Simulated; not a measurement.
# AlN: band edges against volume

How do the gap and the masses of AlN follow its volume? The cell was relaxed beforehand at this level; its volume lies 0.5 % under that of the starting entry.

Calculated with an electronic-structure code; DFT r2SCAN, scalar-relativistic, plane waves, PAW; PAW set soft_1.

Report form: the programs' logs are mostly left out.

The database entry behind the starting cell differs from later determinations by our own check (inner coordinate u about 0.002 short), so it need not match the best structure at ambient conditions.

## (1) The structure

The structure is hexagonal, space group P6_3mc (No. 186). Conventional cell: a = 3.107 Å, b = 3.107 Å, c = 4.978 Å, α = 90.00°, β = 90.00°, γ = 120.00°. Al has 4 N at 1.89 to 1.90 Å nearest. N has 4 Al at 1.89 to 1.90 Å nearest. Farther neighbours and most contacts between anions are not listed.

Structure file:

```
Al N
1.0
     3.10660    0.00000    0.00000
    -1.55330    2.69039    0.00000
     0.00000    0.00000    4.97769
Al N
2 2
Direct
  0.33333 0.66667 0.99917
  0.66667 0.33333 0.49917
  0.33333 0.66667 0.38083
  0.66667 0.33333 0.88083
```

## (2) Tight relaxation

The runs that follow take small differences, which need a base closer to rest than an ordinary relaxation gives.

Input file input.yaml:

```yaml
crystal:
  lattice:
    - [3.1065979119, 0.0, 0.0]
    - [-1.553298956, 2.6903927111, 0.0]
    - [0.0, 0.0, 4.9776854881]
  atoms:
    - { symbol: Al, position: [0.3333333333, 0.6666666667, -0.0008294991] }
    - { symbol: Al, position: [0.6666666667, 0.3333333333, 0.4991705009] }
    - { symbol: "N", position: [0.3333333333, 0.6666666667, 0.3808294991] }
    - { symbol: "N", position: [0.6666666667, 0.3333333333, 0.8808294991] }
kpoints:
  mp_grid: { grid: [6, 6, 4] }
hamiltonian:
  xc: r2scan
  pseudopotentials: { kind: paw, paw: { folder: soft_1 } }
scf:
  occupations: { method: fixed }
output:
  forces: true
  stress: true
  eigenvalues: true
basis:
  ecutwfc: 600.0
relax:
  adjacent_minimum: "off"
  f_tol: 0.001
  max_steps: 60
  cell: { stress_tol: 0.01 }
```

On the command line:

```sh
> dft run input.yaml --threads 4 --pin off --max-ram 9216MiB --backend cpu --events-out ev --progress --plain --runs-dir out
```

The job ended after 16 s (4 threads of Intel Xeon at 2.50GHz (Skylake/Cascade Lake), shared host; peak memory 0.45 GiB; 18 s of CPU time).

Little changed from the start: no atom moved by 0.005 Å and no cell edge by 0.1 %.

A gap read on the k-mesh alone can miss the band edges.

Numbers from this step:

| Quantity | Value |
| --- | --- |
| free energy | -1856.9749 eV |
| pressure | -0.002446 GPa |
| energy per atom | -464.2437 eV |
| volume per atom | 10.40 Å³/atom |
| VBM k | 0, 0, 0 |
| CBM k | 0, 0, 0 |
| gap on the ground-state mesh | 4.872 eV |
| direct gap on the ground-state mesh | 4.872 eV |

## (3) Cell, V/V0 = 1

The geometry is relaxed under the constraints or the target pressure that the input names.

The unstrained member of the series.

Edit input.yaml of step 2 so:

```diff
@@ -16,3 +16,3 @@
 scf:
-  occupations: { method: fixed }
+  occupations: { method: gaussian, width: 0.02 }
 output:
@@ -27,2 +27,2 @@
   max_steps: 60
-  cell: { stress_tol: 0.01 }
+  cell: { stress_tol: 0.02, fix: [volume] }
```

Wall time 18 s (4 threads); peak memory 0.45 GiB.

Little changed from the start: no atom moved by 0.005 Å and no cell edge by 0.1 %.

The pressure is 0.00 GPa.

## (4) Band edges, V/V0 = 1

The curvature is taken from levels at small steps around each extremum, in 13 directions and at two step lengths.

input.yaml, the sections that differ from step 3:

```yaml
scf:
  occupations: { method: gaussian, width: 0.01 }
  n_extra_bands: 10
output:
  eigenvalues: true
  eigenstates:
    kpoints:
      - [0.0, 0.0, 0.0]
      - [0.003955443, -0.001977722, 0.0]
      - [0.0, 0.003425514, 0.0]
      - [0.0, 0.0, 0.006337786]
      - [0.002796921, 0.001023744, 0.0]
      - [0.002796921, -0.003820665, 0.0]
      - [0.002796921, -0.00139846, 0.004481491]
      - [0.002796921, -0.00139846, -0.004481491]
      [... 204 more points cut here ...]
checkpoint:
  read: start.run
  write: ck
  compress: false
  write_wavefunctions: false
  write_every: 100000
# crystal, kpoints, hamiltonian, basis: as in step 3
# relax: removed
```

Run time: 19 s. Hardware: 4 threads; peak memory 0.46 GiB; 42 s of CPU time.

Principal masses from central differences at 0.008 and 0.03 1/Å; none where several bands meet, where no mass tensor could be fitted or where the gap at the point is too small for a parabola. Band extrema:

| band | point | k1 | k2 | k3 | valleys in the zone | degeneracy | E - E_VBM (eV) | direct gap there (eV) | m1 (m_e) | m2 (m_e) | m3 (m_e) | DOS mass of one valley (m_e) | conductivity mass (m_e) | non-parabolicity (1/eV) |
| --- | --- | --- | --- | --- | --- | --- | --- | --- | --- | --- | --- | --- | --- | --- |
| conduction | Γ | 0 | 0 | 0 | 1 | 1 | 4.872 | 4.872 | 0.297 | 0.309 | 0.309 | 0.305 | 0.305 | - |
| conduction | (0,-0.5,0.33) | 0 | -0.5 | 0.3326 | 6 | 1 | 5.628 | 6.735 | 0.404 | 0.447 | 0.789 | 0.522 | 0.502 | - |
| conduction | K | 0.3333 | 0.3333 | 0 | 2 | 1 | 5.686 | 8.097 | 0.391 | 0.644 | 0.644 | 0.546 | 0.53 | - |
| valence | Γ | 0 | 0 | 0 | 1 | 1 | 0 | 4.872 | 0.252 | 4.53 | 4.53 | 1.73 | 0.68 | - |

The gap is 4.872 eV.

## (5) Cell, V/V0 = 0.98

The volume is imposed; shape and ions relax where symmetry leaves them free.

The cell differs from the one that the last finished run ended in (a 3.107 → 3.086 Å, b 3.107 → 3.086 Å, c 4.978 → 4.944 Å).

Input file input.yaml:

```yaml
crystal:
  lattice:
    - [3.0857476333, 0.0, 0.0]
    - [-1.5428738167, 2.6723358401, 0.0]
    - [0.0, 0.0, 4.9442771963]
  atoms:
    - { symbol: Al, position: [0.3333333333, 0.6666666667, -0.0008294991] }
    - { symbol: Al, position: [0.6666666667, 0.3333333333, 0.4991705009] }
    - { symbol: "N", position: [0.3333333333, 0.6666666667, 0.3808294991] }
    - { symbol: "N", position: [0.6666666667, 0.3333333333, 0.8808294991] }
kpoints:
  mp_grid: { grid: [6, 6, 4] }
hamiltonian:
  xc: r2scan
  pseudopotentials: { kind: paw, paw: { folder: soft_1 } }
scf:
  occupations: { method: gaussian, width: 0.02 }
output:
  forces: true
  stress: true
  eigenvalues: true
basis:
  ecutwfc: 600.0
relax:
  adjacent_minimum: "off"
  f_tol: 0.001
  max_steps: 60
  cell: { stress_tol: 0.02, fix: [volume] }
```

It took 37 s on 4 threads; peak memory 0.46 GiB; 38 s of CPU time.

Little changed from the start: no atom moved by 0.005 Å and no cell edge by 0.1 %.

The pressure is 4.41 GPa.

## (6) Band edges, V/V0 = 0.98

Input file input.yaml:

```yaml
crystal:
  lattice:
    - [3.0871438826, 0.0, 0.0]
    - [-1.5435719413, 2.6735450274, 0.0]
    - [0.0, 0.0, 4.9398058256]
  atoms:
    - { symbol: Al, position: [0.3333333333, 0.6666666667, -0.0010234172] }
    - { symbol: Al, position: [0.6666666667, 0.3333333333, 0.4989765828] }
    - { symbol: "N", position: [0.3333333333, 0.6666666667, 0.3810234172] }
    - { symbol: "N", position: [0.6666666667, 0.3333333333, 0.8810234172] }
kpoints:
  mp_grid: { grid: [6, 6, 4] }
hamiltonian:
  xc: r2scan
  pseudopotentials: { kind: paw, paw: { folder: soft_1 } }
scf:
  occupations: { method: gaussian, width: 0.01 }
  n_extra_bands: 10
output:
  eigenvalues: true
  eigenstates:
    kpoints:
      - [0.0, 0.0, 0.0]
      - [0.003930674, -0.001965337, 0.0]
      - [0.0, 0.003404063, 0.0]
      - [0.0, 0.0, 0.006289556]
      - [0.002779406, 0.001017333, 0.0]
      - [0.002779406, -0.003796739, 0.0]
      - [0.002779406, -0.001389703, 0.004447388]
      - [0.002779406, -0.001389703, -0.004447388]
      [... 98 more points cut here ...]
basis:
  ecutwfc: 600.0
checkpoint:
  read: start.run
  write: ck
  compress: false
  write_wavefunctions: false
  write_every: 100000
```

The job ended after 13 s (4 threads; peak memory 0.41 GiB).

Principal masses from central differences at 0.008 and 0.03 1/Å; none where several bands meet, where no mass tensor could be fitted or where the gap at the point is too small for a parabola. Band extrema:

| band | point | k1 | k2 | k3 | valleys in the zone | degeneracy | E - E_VBM (eV) | direct gap there (eV) | m1 (m_e) | m2 (m_e) | m3 (m_e) | DOS mass of one valley (m_e) | conductivity mass (m_e) | non-parabolicity (1/eV) |
| --- | --- | --- | --- | --- | --- | --- | --- | --- | --- | --- | --- | --- | --- | --- |
| conduction | Γ | 0 | 0 | 0 | 1 | 1 | 5.05 | 5.05 | 0.305 | 0.316 | 0.316 | 0.312 | 0.312 | - |
| valence | Γ | 0 | 0 | 0 | 1 | 1 | 0 | 5.05 | 0.256 | 4.44 | 4.44 | 1.72 | 0.689 | - |

The gap is 5.050 eV, +178 meV against the first member of the series.

## (7) Cell, V/V0 = 1.02

The cell differs from the one that the last finished run ended in (a 3.087 → 3.127 Å, b 3.087 → 3.127 Å, c 4.940 → 5.011 Å).

Input file input.yaml:

```yaml
crystal:
  lattice:
    - [3.1271720076, 0.0, 0.0]
    - [-1.5635860038, 2.7082104006, 0.0]
    - [0.0, 0.0, 5.0106512534]
  atoms:
    - { symbol: Al, position: [0.3333333333, 0.6666666667, -0.0008294991] }
    - { symbol: Al, position: [0.6666666667, 0.3333333333, 0.4991705009] }
    - { symbol: "N", position: [0.3333333333, 0.6666666667, 0.3808294991] }
    - { symbol: "N", position: [0.6666666667, 0.3333333333, 0.8808294991] }
kpoints:
  mp_grid: { grid: [6, 6, 4] }
hamiltonian:
  xc: r2scan
  pseudopotentials: { kind: paw, paw: { folder: soft_1 } }
scf:
  occupations: { method: gaussian, width: 0.02 }
output:
  forces: true
  stress: true
  eigenvalues: true
basis:
  ecutwfc: 600.0
relax:
  adjacent_minimum: "off"
  f_tol: 0.001
  max_steps: 60
  cell: { stress_tol: 0.02, fix: [volume] }
```

The job ended after 41 s (4 threads; peak memory 0.47 GiB; 43 s of CPU time).

Little changed from the start: no atom moved by 0.005 Å and no cell edge by 0.1 %.

The pressure is -4.01 GPa.

## (8) Band edges, V/V0 = 1.02

Input file input.yaml:

```yaml
crystal:
  lattice:
    - [3.125916853, 0.0, 0.0]
    - [-1.5629584265, 2.7071234048, 0.0]
    - [0.0, 0.0, 5.0146759315]
  atoms:
    - { symbol: Al, position: [0.3333333333, 0.6666666667, -0.0006626541] }
    - { symbol: Al, position: [0.6666666667, 0.3333333333, 0.4993373459] }
    - { symbol: "N", position: [0.3333333333, 0.6666666667, 0.3806626541] }
    - { symbol: "N", position: [0.6666666667, 0.3333333333, 0.8806626541] }
kpoints:
  mp_grid: { grid: [6, 6, 4] }
hamiltonian:
  xc: r2scan
  pseudopotentials: { kind: paw, paw: { folder: soft_1 } }
scf:
  occupations: { method: gaussian, width: 0.01 }
  n_extra_bands: 10
output:
  eigenvalues: true
  eigenstates:
    kpoints:
      - [0.0, 0.0, 0.0]
      - [0.003980041, -0.00199002, 0.0]
      - [0.0, 0.003446817, 0.0]
      - [0.0, 0.0, 0.006384884]
      - [0.002814314, 0.00103011, 0.0]
      - [0.002814314, -0.003844424, 0.0]
      - [0.002814314, -0.001407157, 0.004514795]
      - [0.002814314, -0.001407157, -0.004514795]
      [... 98 more points cut here ...]
basis:
  ecutwfc: 600.0
checkpoint:
  read: start.run
  write: ck
  compress: false
  write_wavefunctions: false
  write_every: 100000
```

Elapsed: 11 s, on 4 threads; peak memory 0.43 GiB; 30 s of CPU time.

Principal masses from central differences at 0.008 and 0.03 1/Å; none where several bands meet, where no mass tensor could be fitted or where the gap at the point is too small for a parabola. Band extrema:

| band | point | k1 | k2 | k3 | valleys in the zone | degeneracy | E - E_VBM (eV) | direct gap there (eV) | m1 (m_e) | m2 (m_e) | m3 (m_e) | DOS mass of one valley (m_e) | conductivity mass (m_e) | non-parabolicity (1/eV) |
| --- | --- | --- | --- | --- | --- | --- | --- | --- | --- | --- | --- | --- | --- | --- |
| conduction | Γ | 0 | 0 | 0 | 1 | 1 | 4.699 | 4.699 | 0.289 | 0.302 | 0.302 | 0.297 | 0.297 | - |
| valence | Γ | 0 | 0 | 0 | 1 | 1 | 0 | 4.699 | 0.248 | 4.63 | 4.63 | 1.75 | 0.671 | - |

The gap is 4.699 eV, -173 meV against the first member of the series.

## (9) Cell, V/V0 = 0.96

The cell differs from the one that the last finished run ended in (a 3.126 → 3.065 Å, b 3.126 → 3.065 Å, c 5.015 → 4.910 Å).

Input file input.yaml:

```yaml
crystal:
  lattice:
    - [3.0646117122, 0.0, 0.0]
    - [-1.5323058561, 2.6540315955, 0.0]
    - [0.0, 0.0, 4.9104112212]
  atoms:
    - { symbol: Al, position: [0.3333333333, 0.6666666667, -0.0008294991] }
    - { symbol: Al, position: [0.6666666667, 0.3333333333, 0.4991705009] }
    - { symbol: "N", position: [0.3333333333, 0.6666666667, 0.3808294991] }
    - { symbol: "N", position: [0.6666666667, 0.3333333333, 0.8808294991] }
kpoints:
  mp_grid: { grid: [6, 6, 4] }
hamiltonian:
  xc: r2scan
  pseudopotentials: { kind: paw, paw: { folder: soft_1 } }
scf:
  occupations: { method: gaussian, width: 0.02 }
output:
  forces: true
  stress: true
  eigenvalues: true
basis:
  ecutwfc: 600.0
relax:
  adjacent_minimum: "off"
  f_tol: 0.001
  max_steps: 60
  cell: { stress_tol: 0.02, fix: [volume] }
```

Elapsed: 33 s, on 4 threads; peak memory 0.46 GiB; 39 s of CPU time.

The steps of the relaxation:

| step | energy less that of the first step (eV) | largest force component (eV/Å) | pressure (GPa) | volume (Å³) |
| --- | --- | --- | --- | --- |
| 1 | 0.0000 | 0.0182 | 9.31 | 39.94 |
| 2 | -0.0002 | 0.0151 | 9.28 | 39.94 |
| 3 | -0.0002 | 0.0086 | 9.26 | 39.94 |
| 4 | -0.0002 | 0.0001 | 9.26 | 39.94 |
| 5* | -0.0002 | 0.0001 | 9.26 | 39.94 |

Relaxation steps marked * repeat the geometry before them on a plane-wave basis chosen anew for their cell, so energy and pressure can jump there.

Forces are held to the 12 operations that the run works with; a distortion that breaks them can't arise in this run.

| conventional cell, symmetrised | before | after | change |
| --- | --- | --- | --- |
| a (Å) | 3.065 | 3.068 | +0.1 % |
| b (Å) | 3.065 | 3.068 | +0.1 % |
| c (Å) | 4.910 | 4.901 | -0.2 % |
| volume (Å³/atom) | 9.98 | 9.98 | +0.0 % |

The relaxed structure:

```cif
data_structure
_symmetry_space_group_name_H-M 'P 1'
_symmetry_Int_Tables_number 1
_cell_length_a 3.0676
_cell_length_b 3.0676
_cell_length_c 4.9009
_cell_angle_alpha 90.000
_cell_angle_beta 90.000
_cell_angle_gamma 120.000
_cell_volume 39.94
loop_
_atom_site_label
_atom_site_type_symbol
_atom_site_fract_x
_atom_site_fract_y
_atom_site_fract_z
_atom_site_occupancy
Al1 Al 0.33333 0.66667 0.99875 1
Al2 Al 0.66667 0.33333 0.49875 1
N3 N 0.33333 0.66667 0.38125 1
N4 N 0.66667 0.33333 0.88125 1
```

The pressure is 9.26 GPa.

## (10) Band edges, V/V0 = 0.96

Input file input.yaml:

```yaml
crystal:
  lattice:
    - [3.0675954695, 0.0, 0.0]
    - [-1.5337977347, 2.6566156051, 0.0]
    - [0.0, 0.0, 4.90086345]
  atoms:
    - { symbol: Al, position: [0.3333333333, 0.6666666667, -0.001250097] }
    - { symbol: Al, position: [0.6666666667, 0.3333333333, 0.498749903] }
    - { symbol: "N", position: [0.3333333333, 0.6666666667, 0.381250097] }
    - { symbol: "N", position: [0.6666666667, 0.3333333333, 0.881250097] }
kpoints:
  mp_grid: { grid: [6, 6, 4] }
hamiltonian:
  xc: r2scan
  pseudopotentials: { kind: paw, paw: { folder: soft_1 } }
scf:
  occupations: { method: gaussian, width: 0.01 }
  n_extra_bands: 10
output:
  eigenvalues: true
  eigenstates:
    kpoints:
      - [0.0, 0.0, 0.0]
      - [0.003905784, -0.001952892, 0.0]
      - [0.0, 0.003382508, 0.0]
      - [0.0, 0.0, 0.006239973]
      - [0.002761806, 0.001010891, 0.0]
      - [0.002761806, -0.003772698, 0.0]
      - [0.002761806, -0.001380903, 0.004412327]
      - [0.002761806, -0.001380903, -0.004412327]
      [... 98 more points cut here ...]
basis:
  ecutwfc: 600.0
checkpoint:
  read: start.run
  write: ck
  compress: false
  write_wavefunctions: false
  write_every: 100000
```

Wall time 12 s (4 threads); peak memory 0.41 GiB; 24 s of CPU time.

Principal masses from central differences at 0.008 and 0.03 1/Å; none where several bands meet, where no mass tensor could be fitted or where the gap at the point is too small for a parabola. Band extrema:

| band | point | k1 | k2 | k3 | valleys in the zone | degeneracy | E - E_VBM (eV) | direct gap there (eV) | m1 (m_e) | m2 (m_e) | m3 (m_e) | DOS mass of one valley (m_e) | conductivity mass (m_e) | non-parabolicity (1/eV) |
| --- | --- | --- | --- | --- | --- | --- | --- | --- | --- | --- | --- | --- | --- | --- |
| conduction | Γ | 0 | 0 | 0 | 1 | 1 | 5.232 | 5.232 | 0.313 | 0.325 | 0.326 | 0.321 | 0.321 | - |
| valence | Γ | 0 | 0 | 0 | 1 | 1 | 0 | 5.232 | 0.26 | 4.3 | 4.33 | 1.69 | 0.696 | - |

The gap is 5.232 eV, +359 meV against the first member of the series.

## (11) Cell, V/V0 = 1.04

The cell differs from the one that the last finished run ended in (a 3.068 → 3.147 Å, b 3.068 → 3.147 Å, c 4.901 → 5.043 Å).

Input file input.yaml:

```yaml
crystal:
  lattice:
    - [3.1474788884, 0.0, 0.0]
    - [-1.5737394442, 2.7257966752, 0.0]
    - [0.0, 0.0, 5.0431888615]
  atoms:
    - { symbol: Al, position: [0.3333333333, 0.6666666667, -0.0008294991] }
    - { symbol: Al, position: [0.6666666667, 0.3333333333, 0.4991705009] }
    - { symbol: "N", position: [0.3333333333, 0.6666666667, 0.3808294991] }
    - { symbol: "N", position: [0.6666666667, 0.3333333333, 0.8808294991] }
kpoints:
  mp_grid: { grid: [6, 6, 4] }
hamiltonian:
  xc: r2scan
  pseudopotentials: { kind: paw, paw: { folder: soft_1 } }
scf:
  occupations: { method: gaussian, width: 0.02 }
output:
  forces: true
  stress: true
  eigenvalues: true
basis:
  ecutwfc: 600.0
relax:
  adjacent_minimum: "off"
  f_tol: 0.001
  max_steps: 60
  cell: { stress_tol: 0.02, fix: [volume] }
```

Run time: 36 s. Hardware: 4 threads; peak memory 0.49 GiB; 42 s of CPU time.

The pressure is -7.65 GPa.

## (12) Band edges, V/V0 = 1.04

Input file input.yaml:

```yaml
crystal:
  lattice:
    - [3.1450923846, 0.0, 0.0]
    - [-1.5725461923, 2.7237299023, 0.0]
    - [0.0, 0.0, 5.0508453332]
  atoms:
    - { symbol: Al, position: [0.3333333333, 0.6666666667, -0.0005173782] }
    - { symbol: Al, position: [0.6666666667, 0.3333333333, 0.4994826218] }
    - { symbol: "N", position: [0.3333333333, 0.6666666667, 0.3805173782] }
    - { symbol: "N", position: [0.6666666667, 0.3333333333, 0.8805173782] }
kpoints:
  mp_grid: { grid: [6, 6, 4] }
hamiltonian:
  xc: r2scan
  pseudopotentials: { kind: paw, paw: { folder: soft_1 } }
scf:
  occupations: { method: gaussian, width: 0.01 }
  n_extra_bands: 10
output:
  eigenvalues: true
  eigenstates:
    kpoints:
      - [0.0, 0.0, 0.0]
      - [0.004004456, -0.002002228, 0.0]
      - [0.0, 0.003467961, 0.0]
      - [0.0, 0.0, 0.006430936]
      - [0.002831578, 0.001036429, 0.0]
      - [0.002831578, -0.003868007, 0.0]
      - [0.002831578, -0.001415789, 0.004547358]
      - [0.002831578, -0.001415789, -0.004547358]
      [... 98 more points cut here ...]
basis:
  ecutwfc: 600.0
checkpoint:
  read: start.run
  write: ck
  compress: false
  write_wavefunctions: false
  write_every: 100000
```

Run time: 17 s. Hardware: 4 threads; peak memory 0.44 GiB; 29 s of CPU time.

Principal masses from central differences at 0.008 and 0.03 1/Å; none where several bands meet, where no mass tensor could be fitted or where the gap at the point is too small for a parabola. Band extrema:

| band | point | k1 | k2 | k3 | valleys in the zone | degeneracy | E - E_VBM (eV) | direct gap there (eV) | m1 (m_e) | m2 (m_e) | m3 (m_e) | DOS mass of one valley (m_e) | conductivity mass (m_e) | non-parabolicity (1/eV) |
| --- | --- | --- | --- | --- | --- | --- | --- | --- | --- | --- | --- | --- | --- | --- |
| conduction | Γ | 0 | 0 | 0 | 1 | 1 | 4.53 | 4.53 | 0.281 | 0.295 | 0.295 | 0.29 | 0.29 | - |
| valence | Γ | 0 | 0 | 0 | 1 | 1 | 0 | 4.53 | 0.243 | 4.72 | 4.72 | 1.76 | 0.662 | - |

The gap is 4.530 eV, -342 meV against the first member of the series.

(Continued in part 2 of 2.)

[Launcher and loader lines and one remark on files are left out of these logs.]

[Logs are printed without paths, hosts, clocks, repeated set-up lines and the standing remarks that a program may print on its own settings, such as how far it seeks lower states.]

[Hosts, paths, dates, database ids (printed as entryN), source tags and the programs' standing remarks are cut or masked in the printed files.]
